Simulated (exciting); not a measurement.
Two BSE runs for the S K edge of ZnGa2S4, space group P-42m. Run A: exciting, all-electron LAPW+lo, LDA, exchange and screened direct term (singlet BSE), 3×3×2 shifted k points, 48 conduction bands, |G+q| up to 3 bohr⁻¹, full RPA screening with nempty = 85, Lorentzian half width 0.45 eV. Run B has a fault in its input.

Energy from the Kohn–Sham onset, core level to the lowest empty state found on the meshes used; one zero for both, scaled to A's maximum:

```csv
E (eV),A,B
-6.0,0.01,0.02
-5.5,0.02,0.03
-5.0,0.02,0.04
-4.5,0.02,0.05
-4.0,0.03,0.07
-3.5,0.03,0.10
-3.0,0.04,0.16
-2.5,0.05,0.30
-2.0,0.08,0.75
-1.5,0.12,1.60
-1.0,0.23,0.91
-0.5,0.57,0.77
0.0,0.99,0.72
0.5,0.77,0.55
1.0,0.68,0.53
1.5,0.65,0.53
2.0,0.58,0.48
2.5,0.64,0.41
3.0,0.59,0.35
3.5,0.49,0.32
4.0,0.42,0.35
4.5,0.41,0.35
5.0,0.38,0.33
5.5,0.36,0.30
6.0,0.34,0.29
6.5,0.34,0.29
7.0,0.39,0.30
7.5,0.39,0.26
8.0,0.35,0.24
8.5,0.33,0.23
9.0,0.31,0.20
9.5,0.25,0.16
10.0,0.19,0.14
10.5,0.18,0.14
11.0,0.19,0.16
11.5,0.20,0.18
12.0,0.23,0.19
12.5,0.24,0.21
13.0,0.27,0.22
13.5,0.27,0.21
14.0,0.27,0.19
14.5,0.23,0.17
15.0,0.23,0.17
15.5,0.22,0.15
16.0,0.20,0.15
16.5,0.20,0.15
17.0,0.22,0.16
```

Q: What most likely went wrong in run B?

Far too few empty states in the screening (empty states in the screening from 85 to 3). The spectrum differs from run A by 74 % r.m.s. Moving the earlier curve by -1.6 eV leaves 28 %. The highest maximum lies at -1.5 eV (1.61), against 0.0 eV (1.00). The first bright state moves from -0.27 to -1.58 eV. Too few states underscreen, so the attraction is too strong. Other settings could leave a like mark; this is the change that was made.

Measured cost of this study's runs, whether or not they are used above (exciting, LDA, LAPW, ZnGa2S4, 7 atoms), all on 2 MPI ranks of Intel Xeon at 2.70GHz, shared host:

| run | k-mesh | empty bands | runs | wall time |
| --- | --- | --- | --- | --- |
| SCF | 3×3×3 | – | 2 | 99 s to 1.7 min each |
| core-level BSE | 3×3×2 | 48 | 1 | 35 min |
| core-level BSE, from stored matrix elements (altered settings) | 3×3×2 | 48 | 1 | 7.5 min |

Each time is that of one step. Some steps read the files of earlier runs, which need not all be listed here.

[Banner, clock and machine lines of the logs are left out without a mark of their own.]

[Logs are printed without paths, hosts, clocks, repeated set-up lines and the standing remarks that a program may print on its own settings, such as how far it seeks lower states.]

[Hosts, paths, dates, database ids (printed as entryN), source tags and the programs' standing remarks are cut or masked in the printed files.]
